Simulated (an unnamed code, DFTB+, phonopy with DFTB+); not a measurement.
# MoS2 (P-6m2): phonons, part 2 of 4

Wanted: phonons of MoS2 (P-6m2) from tight binding beside DFT.

unnamed code; DFT LDA, scalar-relativistic, plane waves, PAW (first level; the others are named where they enter).

So far. Step 2 (A first look): A gap of 1.6 eV opens on this mesh, so the crystal is taken as an insulator; the start stands at -2.0 GPa. Step 4 (Tight relaxation): The pressure is down to 0.002 GPa, small enough for phonons.

## 5. Linear response in the unnamed code

Linear response needs no supercell and no finite shift, so it serves as the reference. The response to a field is asked too, for the Born charges and infrared strengths. Its interpolated bands hold the LO-TO term, so only solved modes are compared with the displaced cells.

Input file input.yaml:

```yaml
crystal:
  lattice:
    - [3.1199955583, 0.0, 0.0]
    - [-1.5599977791, 2.7019954132, 0.0]
    - [0.0, 0.0, 17.3388574199]
  atoms:
    - { symbol: Mo, position: [0.0, 0.0, 0.0] }
    - { symbol: S, position: [0.3333333333, 0.6666666667, 0.0895569628] }
    - { symbol: S, position: [0.3333333333, 0.6666666667, 0.9104430372] }
kpoints:
  mp_grid: { grid: [12, 12, 2] }
hamiltonian:
  xc: lda
scf:
  occupations: { method: fixed }
output:
  eigenvalues: true
phonons:
  method: dfpt
  dielectric: true
  rigid_motions: translations
  qmesh: [4, 4, 1]
  temperatures: { t_max: 1000, t_step: 50 }
  qpath:
    path:
      - [[0.0, 0.0, 0.0], [0.5, 0.0, 0.0], [0.33333333, 0.33333333, 0.0], [0.0, 0.0, 0.0], [0.0, 0.0, 0.5], [0.5, 0.0, 0.5], [0.33333333, 0.33333333, 0.5], [0.0, 0.0, 0.5]]
      - [[0.5, 0.0, 0.5], [0.5, 0.0, 0.0]]
      - [[0.33333333, 0.33333333, 0.5], [0.33333333, 0.33333333, 0.0]]
    npoints: 12
```

Run with:

```
$ dft run input.yaml --threads 2 --pin off --max-ram 5120MiB --backend cpu --events-out ev --progress --plain --runs-dir out
```

Numbers of over 12 decimals in the logs are rounded to 6 here.

Log:

```text
Warning: phonons: the dynamical matrix that this run interpolates holds no multipole term above the dipole-dipole one, and a site of this crystal is no centre of inversion, so its interpolated transverse optical and acoustic branches and sound speeds can stay off near Gamma, and the density of states and the thermodynamics with them. What a run solves at a wave vector of phonons.qpoints, Gamma apart, where the deck admits one, is free of this, and under fd what a larger phonons.supercell samples
Warning: phonons: this cell repeats across a vacuum. On a polar insulator the field in its tensors, in LO-TO rows along the body and in the modes that are solved near Gamma, and at it without a dipole correction, is that of the periodic stack that the run solves. So is the interpolation's dipole-dipole term, whose LO branch stands over a lone sheet's or wire's near Gamma, unless phonons.isolated: true asks for that body's own. Either term can move an acoustic branch further from a solve: hold such a row to a row of phonons.qpoints. To solve a sheet without its images, set crystal.periodic
[...]
Crystal: 3 atoms, lattice volume = 146.170 Å³
Basis set: ecut = 420 eV, 2829 PW (Γ), exchange–correlation on 48×48×240 points (8 copies of the dense FFT grid, shifted against one another)
Bands: 17, of which v1, the nominal top of the filled ones, is band 13 counted from 1 (12 counted from 0)
Symmetry: 12 space group operations
k-points: 86 of 288 (irreducible under 2 space group operations, time reversal used)
[...]
SCF iter   1: F=—  HF=-6584.779874 eV  |F-HF|=—  |Δ(HF+E_count)|=         —  Δρ=5.15e-3  dr2=4.50e-2  ethr=1.77e-3  ⟨swp⟩=6.7  Hψ=8140  notcnv=0  defer=152
[...]
SCF iter   8: F=-6584.777449 eV  HF=-6584.777449 eV  |F-HF|=4.73e-11  |Δ(HF+E_count)|=   2.12e-9  Δρ=3.99e-7  dr2=7.75e-11  ethr=1.00e-12  ⟨swp⟩=12.3  Hψ=13757  notcnv=0
SCF 1 converged in 8 iterations: F = -6584.777449 eV  dr2 = 7.75e-11
[...]
DFPT response loops at Γ: preconditioner auto → none (the input reference at scf.mixing.eps_inf says where Resta's filter doesn't serve); β = 0.50; Broyden in place of MSR1
── the response to a field inside a basis, on 12×12×2 k-points: an SCF that follows is theirs, and a resumed run solves both again ──
Bands: 14, of which v1, the nominal top of the filled ones, is band 13 counted from 1 (12 counted from 0)
k-points: 42 of 288 (irreducible under 4 space group operations, time reversal used)
[...]
Eigensolver: Dense (42 Hₖ)
SCF iter   1: F=—  HF=-6584.773147 eV  |F-HF|=—  |Δ(HF+E_count)|=         —  Δρ=7.27e-5  dr2=1.42e-6  ethr=1.00e-1
[...]
SCF iter   4: F=-6584.773147 eV  HF=-6584.773147 eV  |F-HF|=3.49e-10  |Δ(HF+E_count)|=   6.86e-7  Δρ=1.16e-6  dr2=1.03e-9  ethr=1.71e-9
SCF 1 converged in 4 iterations: F = -6584.773147 eV  dr2 = 1.03e-9
[...]
NSCF: frozen V_eff on 38 k-points
[...]
SCF converged after 8 iterations
Free energy (F): -6584.777449 eV
[...]
Internal energy: -6584.777449 eV  (E = F + TS)
E sigma→0 (E₀):  -6584.777449 eV
Fermi energy:    -0.256263 eV
[...]
--- Band table (eV; the first three rows and the last of 86) ---
  k-point 0: bands = [... 9 lower, -2.1398, -1.7083, -1.7083, -0.3596, 2.7034, 2.7034, 2.9930, 2.9930]
  k-point 1: bands = [... 9 lower, -2.1398, -1.7083, -1.7083, -0.3596, 2.7034, 2.7034, 2.9931, 2.9931]
  k-point 2: bands = [... 9 lower, -2.6165, -1.8849, -1.3950, -0.3960, 2.5498, 2.6605, 2.8635, 2.8977]
  k-point 85: bands = [... 9 lower, -3.6035, -3.2565, -1.8629, -0.7765, 2.0538, 2.8086, 2.9085, 4.6266]
--- Phonons (Γ-DFPT): 4 representative perturbations + reference, on 86 of 288 k-points (Σ response iterations 18) ---
  k mesh reduced under 2 symmetry operations, with k and −k counted as one. Each operation leaves every solved perturbation unchanged. A smaller set is not considered because the run solves the response to a homogeneous field
  ASR residual: 4.836e-4 → 0.000e0 eV/Å²; symmetrization residual: 7.879e-6 eV/Å²
  ASR residual per site (eV/Å²): 4.84e-4 7.75e-5 7.75e-5
  Γ frequencies (cm⁻¹): 0.00 0.00 0.00 289.89 289.89 392.35 392.35 411.83 477.79
  ε∞ (high-frequency dielectric tensor):
        5.870931    -0.000000     0.000000
       -0.000000     5.870931     0.000000
        0.000000     0.000000     1.418983
  ε⁰ (static dielectric tensor: ions relaxed, cell fixed):
        5.950256    -0.000000     0.000000
       -0.000000     5.950256     0.000000
        0.000000     0.000000     1.419546
  ε⁰ − ε∞ (ionic part):
        0.079325    -0.000000     0.000000
       -0.000000     0.079325    -0.000000
        0.000000    -0.000000     0.000563
  softest optical mode at Γ: 289.89 cm⁻¹; the repairs (sum rule, projections) moved no ω² at Γ by more than (1.40 cm⁻¹)²
  Born effective charges Z* (e; rows j = field, columns β = displacement):
    site 0:
        -1.18077    0.00000   -0.00000
         0.00000   -1.18077    0.00000
        -0.00000    0.00000   -0.12109
    site 1:
         0.59038   -0.00000    0.00000
        -0.00000    0.59038   -0.00000
         0.00000   -0.00000    0.06054
    site 2:
         0.59038   -0.00000    0.00000
        -0.00000    0.59038    0.00000
         0.00000    0.00000    0.06054
  Z* charge neutrality: 5.976e-4 e pre-enforcement
  solved inside a basis spanned on kpoints, on 12×12×2 k-points, its susceptibility summed on 20×20×4: ε∞ is read to err by 1.7e-2, Z* by 1.5e-2 e (field_mesh: kpoints solves on kpoints); Z* is corrected for what the basis lacks
  optical modes at Γ without the LO–TO term, one row a degenerate level:
      ω (cm⁻¹)  modes    IR ((D/Å)²/amu)
        289.89      2             0.0000
        392.35      2             1.6738
        411.83      1             0.0000
        477.79      1             0.0088
  optical modes at Γ + LO–TO along q̂ = [1.0000, 0.0000, 0.0000]:
      ω (cm⁻¹)  modes    IR ((D/Å)²/amu)
        289.89      2             0.0000
        392.35      1             0.8369
        394.99      1             0.8369
        411.83      1             0.0000
        477.79      1             0.0088
  optical modes at Γ + LO–TO along q̂ = [0.0000, 1.0000, 0.0000]:
      ω (cm⁻¹)  modes    IR ((D/Å)²/amu)
        289.89      2             0.0000
        392.35      1             0.8369
        394.99      1             0.8369
        411.83      1             0.0000
        477.79      1             0.0088
  optical modes at Γ + LO–TO along q̂ = [0.0000, 0.0000, 1.0000]:
      ω (cm⁻¹)  modes    IR ((D/Å)²/amu)
        289.89      2             0.0000
        392.35      2             1.6738
        411.83      1             0.0000
        477.88      1             0.0088
--- Phonons (arbitrary-q DFPT): 4 irreducible q on the 4×4×1 mesh ---
  q = [0.0000, 0.0000, 0.0000] (star 1, of the zone-centre solve; hermiticity 2.81e-7, symmetrization 1.88e-7): 0.00 0.00 0.00 289.89 289.89 392.35 392.35 411.83 477.79
  q = [0.0000, 0.2500, 0.0000] (star 6, 6 solved perturbations on 156 of 288 k-point pairs; hermiticity 7.19e-7, symmetrization 1.35e-10): 88.86 115.78 182.38 302.28 328.44 365.67 384.72 417.88 433.73
[...]
q = [0.2500, 0.2500, 0.0000] (star 6, 4 solved perturbations in 888 linear systems a pass and spin channel, the states on 288 of 288 k-point pairs; hermiticity 1.48e-7, symmetrization 2.18e-10): 162.47 188.72 218.50 326.20 338.90 348.84 386.25 391.38 408.30
  sum rule: each row above includes the acoustic sum rule's correction from the zone centre's row sums; it moved no ω² by more than (1.17 cm⁻¹)²
  mesh force constants: q→R imaginary residual 3.48e-18; ASR residual 4.836e-4 → 0.000e0 eV/Å²; symmetrization residual 2.842e-14 eV/Å²
  interpolated dispersion: 112 rows × 9 modes
  density of states and harmonic sums: on the 24×24×1 q-mesh, interpolated from the force constants of a 4×4×1 supercell (with the dipole–dipole term)
  largest difference from the sums on the solved wave vectors: F 4.96e-2 eV, S 6.53e-5 and C_V 1.57e-5 eV/K
  zero-point energy: 0.166517 eV/cell   skipped modes (ω ≤ 0): 3   left out of the sums: 5.79e-4 of the cell's modes: C_V's classical limit lies that fraction below 3 k_B per atom; for a crystal, a wire or a layer, F and S can be off by more, and a phonons.interpolated_qmesh denser along its periods is the remedy for the sampling
```

Elapsed: 4.5 min, on 2 threads of Intel Xeon Platinum 8488C (Sapphire Rapids), shared host; peak memory 1.6 GiB; 8.8 min of CPU time.

Numbers from this step:

```yaml
sum_rule_residual_before_enforcement: 4.84e-4 eV/Å²
miss_of_the_charge_sum_rule: 5.98e-4 e
estimated_error_of_the_dielectric_tensor: 0.01697
estimated_error_of_the_born_charges: 0.01463 e
lowest_frequency_on_the_path: 0 cm⁻¹
share_of_modes_beyond_3i_cm_minus1_on_the_dense_interpolated_mesh: 0
mean_frequency: 298.6 cm⁻¹
debye_temperature_second_moment: 591 K
logarithmic_mean_frequency: 268.5 cm⁻¹
highest_optical_zone_centre_mode_no_lo_to_term: 477.8 cm⁻¹
lowest_optical_zone_centre_mode: 289.9 cm⁻¹
mean_high_frequency_dielectric_constant: 4.387
largest_born_charge_in_size_third_of_the_trace: 0.8276 e
mean_static_dielectric_constant: 4.440
```

Frequencies (cm⁻¹) at each irreducible wavevector; negative means imaginary. Frequencies by wavevector:

| q (fractions) | star | mode 1 | mode 2 | mode 3 | mode 4 | mode 5 | mode 6 | mode 7 | mode 8 | mode 9 |
| --- | --- | --- | --- | --- | --- | --- | --- | --- | --- | --- |
| 0 0 0 | 1 | 0 | 0 | 0 | 289.9 | 289.9 | 392.4 | 392.4 | 411.8 | 477.8 |
| 0 0.25 0 | 6 | 88.86 | 115.8 | 182.4 | 302.3 | 328.4 | 365.7 | 384.7 | 417.9 | 433.7 |
| 0 -0.5 0 | 3 | 158.1 | 173.5 | 239 | 311.5 | 339.5 | 358.6 | 374.3 | 394.8 | 416.6 |
| 0.25 0.25 0 | 6 | 162.5 | 188.7 | 218.5 | 326.2 | 338.9 | 348.8 | 386.2 | 391.4 | 408.3 |

No LO-TO term; unit eigenvectors of the mass-weighted matrix. The modes at Γ (shares of kinetic energy by element, %):

| mode | frequency (cm⁻¹) | Mo % | S % |
| --- | --- | --- | --- |
| 1 | 0.0 | 60 | 40 |
| 2 | 0.0 | 60 | 40 |
| 3 | 0.0 | 60 | 40 |
| 4 | 289.9 | 0 | 100 |
| 5 | 289.9 | 0 | 100 |
| 6 | 392.4 | 40 | 60 |
| 7 | 392.4 | 40 | 60 |
| 8 | 411.8 | 0 | 100 |
| 9 | 477.8 | 40 | 60 |

Displacements in mode 5 (289.9 cm⁻¹), the largest set to 1:
```
Mo1  0.00  0.00  0.00
S2  -1.00  0.10  0.00
S3   1.00 -0.10  0.00
```

Displacements in mode 7 (392.4 cm⁻¹), the largest set to 1:
```
Mo1  0.67 -0.03  0.00
S2  -1.00  0.05  0.00
S3  -1.00  0.05  0.00
```

Transverse modes. Lines of the infrared spectrum (strongest = 100):

| position (cm⁻¹) | label | IR intensity ((D/Å)²/amu), degenerate modes summed, relative |
| --- | --- | --- |
| 290 | E'' | 0.0 |
| 392 | E' | 100 |
| 412 | A1' | 0.0 |
| 478 | A2'' | 0.5 |

The lowest mode on the 4×4×1 mesh, acoustic ones at Γ apart, lies at 89 cm⁻¹.

## 6. Atoms to rest in the given cell, DFTB+ GFN1-xTB

The cell is kept, and the atoms are brought to rest at this level, so that the force constants belong to its own geometry. Extended tight binding keeps a minimal basis and fitted matrix elements, to save cost against DFT; its parameters were fitted to molecules.

This step: GFN1-xTB tight binding, periodic (DFTB+ 25.1).

Input file relax.py:

```python
import os
import numpy as np
from ase.io import read, write
from ase.units import Rydberg
from ase.calculators.dftb import Dftb
from ase.constraints import FixSymmetry
from ase.optimize import BFGS

def calculator(label):
    return Dftb(label=label, directory=label, kpts={'size': (9, 9, 2), 'gamma': True}, Hamiltonian_='xTB', Hamiltonian_Method='GFN1-xTB', Hamiltonian_SCCTolerance=1e-8, Hamiltonian_MaxSCCIterations=200, Hamiltonian_Filling='Fermi { Temperature [K] = 300 }', Hamiltonian_Mixer='Broyden { MixingParameter = 0.1 }')

atoms = read('POSCAR')
atoms.set_constraint(FixSymmetry(atoms))
atoms.calc = calculator('relax')
opt = BFGS(atoms, trajectory='relax.traj')
if not opt.run(fmax=0.002, steps=60):
    raise RuntimeError('relaxation not converged')
print('cell', atoms.cell.cellpar().round(4), 'volume per atom', round(atoms.get_volume() / len(atoms), 4))
atoms.set_constraint()
if not os.environ.get('OMPI_COMM_WORLD_RANK', '0').strip('0'):
    write('POSCAR_relaxed', atoms, format='vasp', direct=True, parallel=False)
```

Input file POSCAR:

```
Mo S 
 1.0000000000000000
     3.1199955583101540   -0.0000000000288675    0.0000000000000000
    -1.5599977791300770    2.7019954132056401    0.0000000000000000
     0.0000000000000000    0.0000000000000000   17.3388574198999983
 Mo  S  
   1   2
Direct
  0.0000000000000000 -0.0000000000000000  0.0000000000000000
  0.3333333333333333  0.6666666666666666  0.0895569628000000
  0.3333333333333333  0.6666666666666666  0.9104430372000003
```

Run with:

```
$ OMP_NUM_THREADS=2 python relax.py
```

Log:

```text
[clock times left out]
Step          Energy          fmax
BFGS:    0     -261.459457        0.997001
BFGS:    1     -261.484472        0.768386
BFGS:    2     -261.523799        0.079197
BFGS:    3     -261.524242        0.007333
BFGS:    4     -261.524243        0.000081
cell [  3.12     3.12    17.3389  90.      90.     120.    ] volume per atom 48.7234
```

Relaxation path:

| step | energy less that of the first step (eV) | largest force (eV/Å) |
| --- | --- | --- |
| 1 | 0.0000 | 0.9970 |
| 2 | -0.0250 | 0.7684 |
| 3 | -0.0643 | 0.0792 |
| 4 | -0.0648 | 0.0073 |
| 5 | -0.0648 | 0.0001 |

The atoms that moved most (Å):

| atom | dx | dy | dz | length |
| --- | --- | --- | --- | --- |
| S3 | 0.000 | 0.000 | -0.068 | 0.068 |
| S2 | 0.000 | 0.000 | 0.068 | 0.068 |

Final coordinates:

```cif
data_structure
_symmetry_space_group_name_H-M 'P 1'
_symmetry_Int_Tables_number 1
_cell_length_a 3.1200
_cell_length_b 3.1200
_cell_length_c 17.3389
_cell_angle_alpha 90.000
_cell_angle_beta 90.000
_cell_angle_gamma 120.000
_cell_volume 146.17
loop_
_atom_site_label
_atom_site_type_symbol
_atom_site_fract_x
_atom_site_fract_y
_atom_site_fract_z
_atom_site_occupancy
Mo1 Mo 0.00000 0.00000 0.00000 1
S2 S 0.33333 0.66667 0.09349 1
S3 S 0.33333 0.66667 0.90651 1
```

The free energy falls by 21.6 meV an atom, and the optimiser's largest gradient ends at 8.1e-5 eV/Å.

## 7. Displaced cells, DFTB+ GFN1-xTB

Moving one atom of a 4×4×1 supercell by 0.03 Å and reading all forces gives a row of force constants; symmetry keeps the number of cells small.

Input file forces.py:

```python
import os
import numpy as np
from ase.io import read, write
from ase.units import Rydberg
from ase.calculators.dftb import Dftb
from glob import glob

def calculator(label):
    return Dftb(label=label, directory=label, kpts={'size': (3, 3, 2), 'gamma': True}, Hamiltonian_='xTB', Hamiltonian_Method='GFN1-xTB', Hamiltonian_SCCTolerance=1e-8, Hamiltonian_MaxSCCIterations=200, Hamiltonian_Filling='Fermi { Temperature [K] = 300 }', Hamiltonian_Mixer='Broyden { MixingParameter = 0.1 }')

forces = []
for name in sorted(glob('POSCAR-*')):
    atoms = read(name, format='vasp')
    atoms.calc = calculator(name.replace('POSCAR', 'disp'))
    forces.append(atoms.get_forces())
    print(name, 'energy', round(atoms.get_potential_energy(), 6), 'eV  largest force', round(float(abs(forces[-1]).max()), 5), 'eV/A', flush=True)
np.save('forces.npy', np.array(forces))
```

Input file POSCAR:

```
Mo S 
 1.0000000000000000
     3.1199955715391310    0.0000000000000000    0.0000000000000000
    -1.5599977857695655    2.7019954246478362    0.0000000000000000
     0.0000000000000000    0.0000000000000000   17.3388573999999949
 Mo  S  
   1   2
Direct
  0.0000000000000000  0.0000000000000000  0.0000000000000000
  0.3333333333333333  0.6666666666666666  0.0934890000000000
  0.3333333333333333  0.6666666666666666  0.9065110000000000
```

Input file displace.py:

```python
import phonopy
from phonopy.interface.calculator import read_crystal_structure, write_supercells_with_displacements
cell, info = read_crystal_structure('POSCAR', interface_mode='vasp')
ph = phonopy.Phonopy(cell, supercell_matrix=[4, 4, 1], primitive_matrix='P')
ph.generate_displacements(distance=0.03)
write_supercells_with_displacements('vasp', ph.supercell, ph.supercells_with_displacements)
ph.save('phonopy_disp.yaml')
print(len(ph.supercells_with_displacements), 'displaced supercells of', len(ph.supercell), 'atoms')
```

Run with:

```
$ python displace.py
$ OMP_NUM_THREADS=2 python forces.py
```

Log:

```text
POSCAR-001 energy -4184.378287 eV  largest force 0.56508 eV/A
POSCAR-002 energy -4184.383547 eV  largest force 0.26968 eV/A
POSCAR-003 energy -4184.383346 eV  largest force 0.29151 eV/A
```

The largest force components lie between 0.27 and 0.57 eV/Å.

(Part 2 of 4 ends here.)

[Host names and launcher messages were left out of these logs when they were recorded.]

[Logs are printed without paths, hosts, clocks, repeated set-up lines and the standing remarks that a program may print on its own settings, such as how far it seeks lower states.]

[Hosts, paths, dates, database ids (printed as entryN), source tags and the programs' standing remarks are cut or masked in the printed files.]
